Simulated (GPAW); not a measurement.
# BN: what the settings do to the optical spectrum

Settings are changed, step by step, from a base run on BN. The cell comes from an older database entry, whose edges can differ from later determinations, mostly by under a per cent.

Calculated with GPAW 26.7.0; DFT, PBE, plane-wave PAW (GPAW data sets), scalar-relativistic, RPA, optical limit.

Report form: the programs' logs are mostly left out.

The database entry behind the starting cell differs from later determinations by our own check (about 0.3 % short, minor phase), so it need not match the best structure at ambient conditions.

## (1) The starting structure

The structure is hexagonal, space group P6_3/mmc (No. 194). Conventional cell: a = 2.498 Å, b = 2.498 Å, c = 6.636 Å, α = 90.00°, β = 90.00°, γ = 120.00°. Nearest to N lie 3 B at 1.44 Å. B has 3 N at 1.44 Å nearest. Farther neighbours and most contacts between anions are not listed.

Structure file:

```xyz
4
Lattice="2.4982 0.0000 0.0000 -1.2491 2.1635 0.0000 0.0000 0.0000 6.6357" Properties=species:S:1:pos:R:3 pbc="T T T"
N     1.2491    0.7212    1.6589
N     0.0000    1.4424    4.9768
B     1.2491    0.7212    4.9768
B     0.0000    1.4424    1.6589
```

## (2) Dielectric function, RPA

Transitions between filled and empty bands, summed over the zone, give the optical response, so mesh, band count and broadening shape it.

The induced potential is part of this response.

Contents of df.py:

```python
from gpaw.response.df import DielectricFunction

df = DielectricFunction('full.gpw', frequencies={'type': 'nonlinear', 'domega0': 0.03, 'omega2': 8},
                        ecut=70,
                        eta=0.12,
                        nbands=30,
                        txt='df.txt')
for direction in ['x', 'z']:
    df.get_dielectric_function(xc='RPA', direction=direction, filename=f'df_{direction}.csv')
```

On the command line:

```sh
$ OMP_NUM_THREADS=1 python df.py
```

Wall time 10 s (1 thread of Arm Neoverse V1, shared host); peak memory 0.26 GiB.

Read-outs, printed or worked out from the files:

* electronic dielectric constant ε∞, mean over x, y and z (by symmetry where fewer were run): 3.914
* main peak of Im epsilon, first axis: 5.900 eV
* centre of weight of the strongest loss peak in the window: 8.022 eV

The Im ε has structure finer than the step of the table below, so its rows give means over 0.5 eV, whole bins alone (the curve runs from 0 to 14.0 eV). Peaks (eV: height): E ∥ x 5.92: 11.9; E ∥ z 4.89: 1.18, 10.31: 6.29.

Values under the direct gap are tails of Lorentzian lines. The Im ε by photon energy; means over each step:

```
photon energy (eV)    E ∥ x    E ∥ z
               0.5  0.00850  0.00195
               1.0   0.0178  0.00404
               1.5   0.0289  0.00645
               2.0   0.0433  0.00945
               2.5   0.0640   0.0136
               3.0   0.0972   0.0200
               3.5    0.160   0.0321
               4.0    0.323   0.0657
               4.5     1.56    0.378
               5.0     5.33     1.05
               5.5     8.25     1.03
               6.0     9.48    0.740
               6.5     4.98    0.532
               7.0     3.05    0.497
               7.5     2.41    0.388
               8.0     1.28    0.327
               8.5     1.27    0.375
               9.0     1.02    0.559
               9.5    0.661     1.77
              10.0    0.724     3.69
              10.5    0.702     4.39
              11.0    0.724     2.80
              11.5    0.820     2.28
              12.0    0.836     2.19
              12.5     1.02     1.36
              13.0     3.11     1.27
              13.5     6.08     1.18
```

## (3) Scissors of 0.25 eV

The gap is opened by hand; the transitions move up and the static response falls.

df.py, as its differences from that of step 2:

```diff
@@ -6,2 +6,3 @@
                         nbands=30,
+                        eshift=0.25,
                         txt='df.txt')
```

On the command line:

```sh
$ OMP_NUM_THREADS=1 python df.py
```

Run time: 10 s. Hardware: 1 thread; peak memory 0.26 GiB.

Read-outs, printed or worked out from the files:

| Property | Result |
| --- | --- |
| electronic dielectric constant ε∞, mean over x, y and z (by symmetry where fewer were run) | 3.831 |
| main peak of Im epsilon, first axis | 6.152 eV |
| centre of weight of the strongest loss peak in the window | 8.292 eV |

The runs together, line E ∥ x. Table of Im ε, E ∥ x by photon energy; read off at these points:

| photon energy (eV) | base run | scissors of 0.25 eV |
| --- | --- | --- |
| 0.00 | 0 | 0 |
| 0.50 | 0.00847 | 0.00749 |
| 1.00 | 0.0177 | 0.0156 |
| 1.50 | 0.0287 | 0.0251 |
| 2.00 | 0.0431 | 0.0372 |
| 2.50 | 0.0635 | 0.0538 |
| 3.00 | 0.0961 | 0.0790 |
| 3.50 | 0.157 | 0.122 |
| 4.00 | 0.307 | 0.213 |
| 4.50 | 1.17 | 0.507 |
| 5.00 | 5.07 | 3.76 |
| 5.50 | 7.15 | 7.42 |
| 5.92 | 11.8 | 10.3 |
| 6.00 | 10.4 | 11.0 |
| 6.18 | 6.46 | 11.8 |
| 6.50 | 5.05 | 5.77 |
| 7.00 | 2.84 | 4.09 |
| 7.50 | 2.79 | 2.45 |
| 8.00 | 1.23 | 1.57 |
| 8.50 | 1.27 | 1.31 |
| 9.00 | 1.07 | 1.17 |
| 9.50 | 0.634 | 0.699 |
| 10.00 | 0.728 | 0.651 |
| 10.50 | 0.691 | 0.847 |
| 11.00 | 0.762 | 0.568 |
| 11.50 | 0.826 | 0.793 |
| 12.00 | 0.787 | 0.819 |
| 12.50 | 0.870 | 1.01 |
| 13.00 | 3.06 | 1.45 |
| 13.50 | 6.08 | 5.00 |

ε∞ goes from 3.91 to 3.83, the main peak goes from 5.90 to 6.15 eV and the centre of weight of the strongest loss peak goes from 8.02 to 8.29 eV, at about the same cost.

## (4) Scissors of 0.5 eV

A scissors shift moves all empty bands up rigidly, as a cheap stand-in for the quasiparticle correction.

df.py, as its differences from that of step 3:

```diff
@@ -6,3 +6,3 @@
                         nbands=30,
-                        eshift=0.25,
+                        eshift=0.5,
                         txt='df.txt')
```

On the command line:

```sh
$ OMP_NUM_THREADS=1 python df.py
```

It took 10 s on 1 thread; peak memory 0.26 GiB.

Read-outs, printed or worked out from the files:

```
electronic dielectric constant ε∞, mean over x, y and z (by symmetry where fewer were run) : 3.753
main peak of Im epsilon, first axis                                                        : 6.399 eV
centre of weight of the strongest loss peak in the window                                  : 8.563 eV
```

The runs together, line E ∥ x. The Im ε, E ∥ x by photon energy; read off at these points:

```csv
photon energy (eV),base run,scissors of 0.5 eV
0.00,0,0
0.50,0.00847,0.00667
1.00,0.0177,0.0138
1.50,0.0287,0.0221
2.00,0.0431,0.0324
2.50,0.0635,0.0462
3.00,0.0961,0.0662
3.50,0.157,0.0984
4.00,0.307,0.159
4.50,1.17,0.309
5.00,5.07,1.18
5.50,7.15,5.09
5.92,11.8,7.14
6.00,10.4,7.19
6.39,4.74,11.8
6.50,5.05,10.5
7.00,2.84,5.04
7.50,2.79,2.84
8.00,1.23,2.79
8.50,1.27,1.23
9.00,1.07,1.27
9.50,0.634,1.08
10.00,0.728,0.639
10.50,0.691,0.729
11.00,0.762,0.692
11.50,0.826,0.765
12.00,0.787,0.827
12.50,0.870,0.787
13.00,3.06,0.869
13.50,6.08,3.07
```

ε∞ goes from 3.91 to 3.75, the main peak goes from 5.90 to 6.40 eV and the centre of weight of the strongest loss peak goes from 8.02 to 8.56 eV, at about the same cost.

## (5) Scissors of 0.75 eV

df.py, as its differences from that of step 4:

```diff
@@ -6,3 +6,3 @@
                         nbands=30,
-                        eshift=0.5,
+                        eshift=0.75,
                         txt='df.txt')
```

On the command line:

```sh
$ OMP_NUM_THREADS=1 python df.py
```

Elapsed: 10 s, on 1 thread; peak memory 0.26 GiB.

Read-outs, printed or worked out from the files:

- electronic dielectric constant ε∞, mean over x, y and z (by symmetry where fewer were run): 3.681
- main peak of Im epsilon, first axis: 6.648 eV
- centre of weight of the strongest loss peak in the window: 8.834 eV

The runs together, line E ∥ x. The Im ε, E ∥ x by photon energy; read off at these points:

```
photon energy (eV)  base run  scissors of 0.75 eV
              0.00         0                    0
              0.50   0.00847              0.00597
              1.00    0.0177               0.0123
              1.50    0.0287               0.0196
              2.00    0.0431               0.0285
              2.50    0.0635               0.0400
              3.00    0.0961               0.0563
              3.50     0.157               0.0812
              4.00     0.307                0.124
              4.50      1.17                0.215
              5.00      5.07                0.510
              5.50      7.15                 3.75
              5.92      11.8                 6.73
              6.00      10.4                 7.42
              6.50      5.05                 11.1
              6.66      4.92                 11.9
              7.00      2.84                 5.76
              7.50      2.79                 4.10
              8.00      1.23                 2.47
              8.50      1.27                 1.57
              9.00      1.07                 1.31
              9.50     0.634                 1.17
             10.00     0.728                0.703
             10.50     0.691                0.654
             11.00     0.762                0.848
             11.50     0.826                0.569
             12.00     0.787                0.801
             12.50     0.870                0.820
             13.00      3.06                 1.01
             13.50      6.08                 1.46
```

ε∞ goes from 3.91 to 3.68, the main peak goes from 5.90 to 6.65 eV and the centre of weight of the strongest loss peak goes from 8.02 to 8.83 eV, at about the same cost.

## (6) Scissors of 1 eV

df.py, as its differences from that of step 5:

```diff
@@ -6,3 +6,3 @@
                         nbands=30,
-                        eshift=0.75,
+                        eshift=1,
                         txt='df.txt')
```

On the command line:

```sh
$ OMP_NUM_THREADS=1 python df.py
```

Wall time 10 s (1 thread); peak memory 0.26 GiB.

Numbers from this step:

| Property | Result |
| --- | --- |
| electronic dielectric constant ε∞, mean over x, y and z (by symmetry where fewer were run) | 3.614 |
| main peak of Im epsilon, first axis | 6.901 eV |
| centre of weight of the strongest loss peak in the window | 9.105 eV |

The runs together, line E ∥ x. Table of Im ε, E ∥ x by photon energy; read off at these points:

```
photon energy (eV)  base run  scissors of 1 eV
              0.00         0                 0
              0.50   0.00847           0.00536
              1.00    0.0177            0.0111
              1.50    0.0287            0.0175
              2.00    0.0431            0.0252
              2.50    0.0635            0.0350
              3.00    0.0961            0.0485
              3.50     0.157            0.0682
              4.00     0.307             0.100
              4.50      1.17             0.161
              5.00      5.07             0.311
              5.50      7.15              1.18
              5.92      11.8              4.59
              6.00      10.4              5.09
              6.50      5.05              7.15
              6.87      3.42              11.8
              7.00      2.84              10.5
              7.50      2.79              5.07
              8.00      1.23              2.88
              8.50      1.27              2.78
              9.00      1.07              1.23
              9.50     0.634              1.28
             10.00     0.728              1.08
             10.50     0.691             0.640
             11.00     0.762             0.729
             11.50     0.826             0.694
             12.00     0.787             0.762
             12.50     0.870             0.825
             13.00      3.06             0.788
             13.50      6.08             0.880
```

ε∞ goes from 3.91 to 3.61, the main peak goes from 5.90 to 6.90 eV and the centre of weight of the strongest loss peak goes from 8.02 to 9.11 eV, at about the same cost.

## (7) Scissors of 1.5 eV

df.py, as its differences from that of step 6:

```diff
@@ -6,3 +6,3 @@
                         nbands=30,
-                        eshift=1,
+                        eshift=1.5,
                         txt='df.txt')
```

On the command line:

```sh
$ OMP_NUM_THREADS=1 python df.py
```

The job ended after 10 s (1 thread; peak memory 0.26 GiB).

Read-outs, printed or worked out from the files:

| Item | Value |
| --- | --- |
| electronic dielectric constant ε∞, mean over x, y and z (by symmetry where fewer were run) | 3.490 |
| main peak of Im epsilon, first axis | 7.399 eV |
| centre of weight of the strongest loss peak in the window | 9.635 eV |

The runs together, line E ∥ x. Table of Im ε, E ∥ x by photon energy; read off at these points:

```csv
photon energy (eV),base run,scissors of 1.5 eV
0.00,0,0
0.50,0.00847,0.00439
1.00,0.0177,0.00901
1.50,0.0287,0.0141
2.00,0.0431,0.0201
2.50,0.0635,0.0275
3.00,0.0961,0.0370
3.50,0.157,0.0502
4.00,0.307,0.0698
4.50,1.17,0.102
5.00,5.07,0.162
5.50,7.15,0.312
5.92,11.8,0.843
6.00,10.4,1.18
6.50,5.05,5.09
7.00,2.84,7.20
7.38,2.61,11.8
7.50,2.79,10.5
8.00,1.23,5.09
8.50,1.27,2.88
9.00,1.07,2.79
9.50,0.634,1.24
10.00,0.728,1.28
10.50,0.691,1.08
11.00,0.762,0.642
11.50,0.826,0.734
12.00,0.787,0.693
12.50,0.870,0.770
13.00,3.06,0.827
13.50,6.08,0.792
```

ε∞ goes from 3.91 to 3.49, the main peak goes from 5.90 to 7.40 eV and the centre of weight of the strongest loss peak goes from 8.02 to 9.64 eV, at about the same cost.

## (8) The ladder

Times are for 1 thread of Arm Neoverse V1, shared host. The runs compared:

```
no.                       run  electronic dielectric constant ε∞, mean over x, y and z (by symmetry where fewer were run)  main peak of Im epsilon, first axis (eV)  centre of weight of the strongest loss peak in the window (eV)  time  memory (GiB)
  1  dielectric function, RPA                                                                                       3.914                                     5.900                                                           8.022  10 s          0.26
  2       scissors of 0.25 eV                                                                                       3.831                                     6.152                                                           8.292  10 s          0.26
  3        scissors of 0.5 eV                                                                                       3.753                                     6.399                                                           8.563  10 s          0.26
  4       scissors of 0.75 eV                                                                                       3.681                                     6.648                                                           8.834  10 s          0.26
  5          scissors of 1 eV                                                                                       3.614                                     6.901                                                           9.105  10 s          0.26
  6        scissors of 1.5 eV                                                                                       3.490                                     7.399                                                           9.635  10 s          0.26
```

## (9) Results

| Quantity | Value |
| --- | --- |
| electronic dielectric constant ε∞, mean over x, y and z (by symmetry where fewer were run) (RPA) | 3.91 |
| main peak of Im epsilon, first axis | 5.90 eV |
| centre of weight of the strongest loss peak in the window, first axis | 8.02 eV |

**Reading.** ε∞ moves most in “scissors of 1.5 eV” (-11 %), “scissors of 1 eV” (-8 %) and “scissors of 0.75 eV” (-6 %). Local fields change the static value along x from 4.83 to 4.60 (-5 %). Across the runs of step 8 the electronic dielectric constant ε∞, mean over x, y and z (by symmetry where fewer were run) runs from 3.49 (scissors of 1.5 eV) to 3.91 (dielectric function, RPA). Excitons and phonon-assisted transitions are missing; PBE gaps are as a rule too small, which pulls the onset down and ε∞ up. The sum runs over mesh points, so small or evenly spaced maxima can still be ripples of the mesh.

[Machine, clock and banner lines and Python warnings are left out of the logs.]

[Logs are printed without paths, hosts, clocks, repeated set-up lines and the standing remarks that a program may print on its own settings, such as how far it seeks lower states.]

[Hosts, paths, dates, database ids (printed as entryN), source tags and the programs' standing remarks are cut or masked in the printed files.]
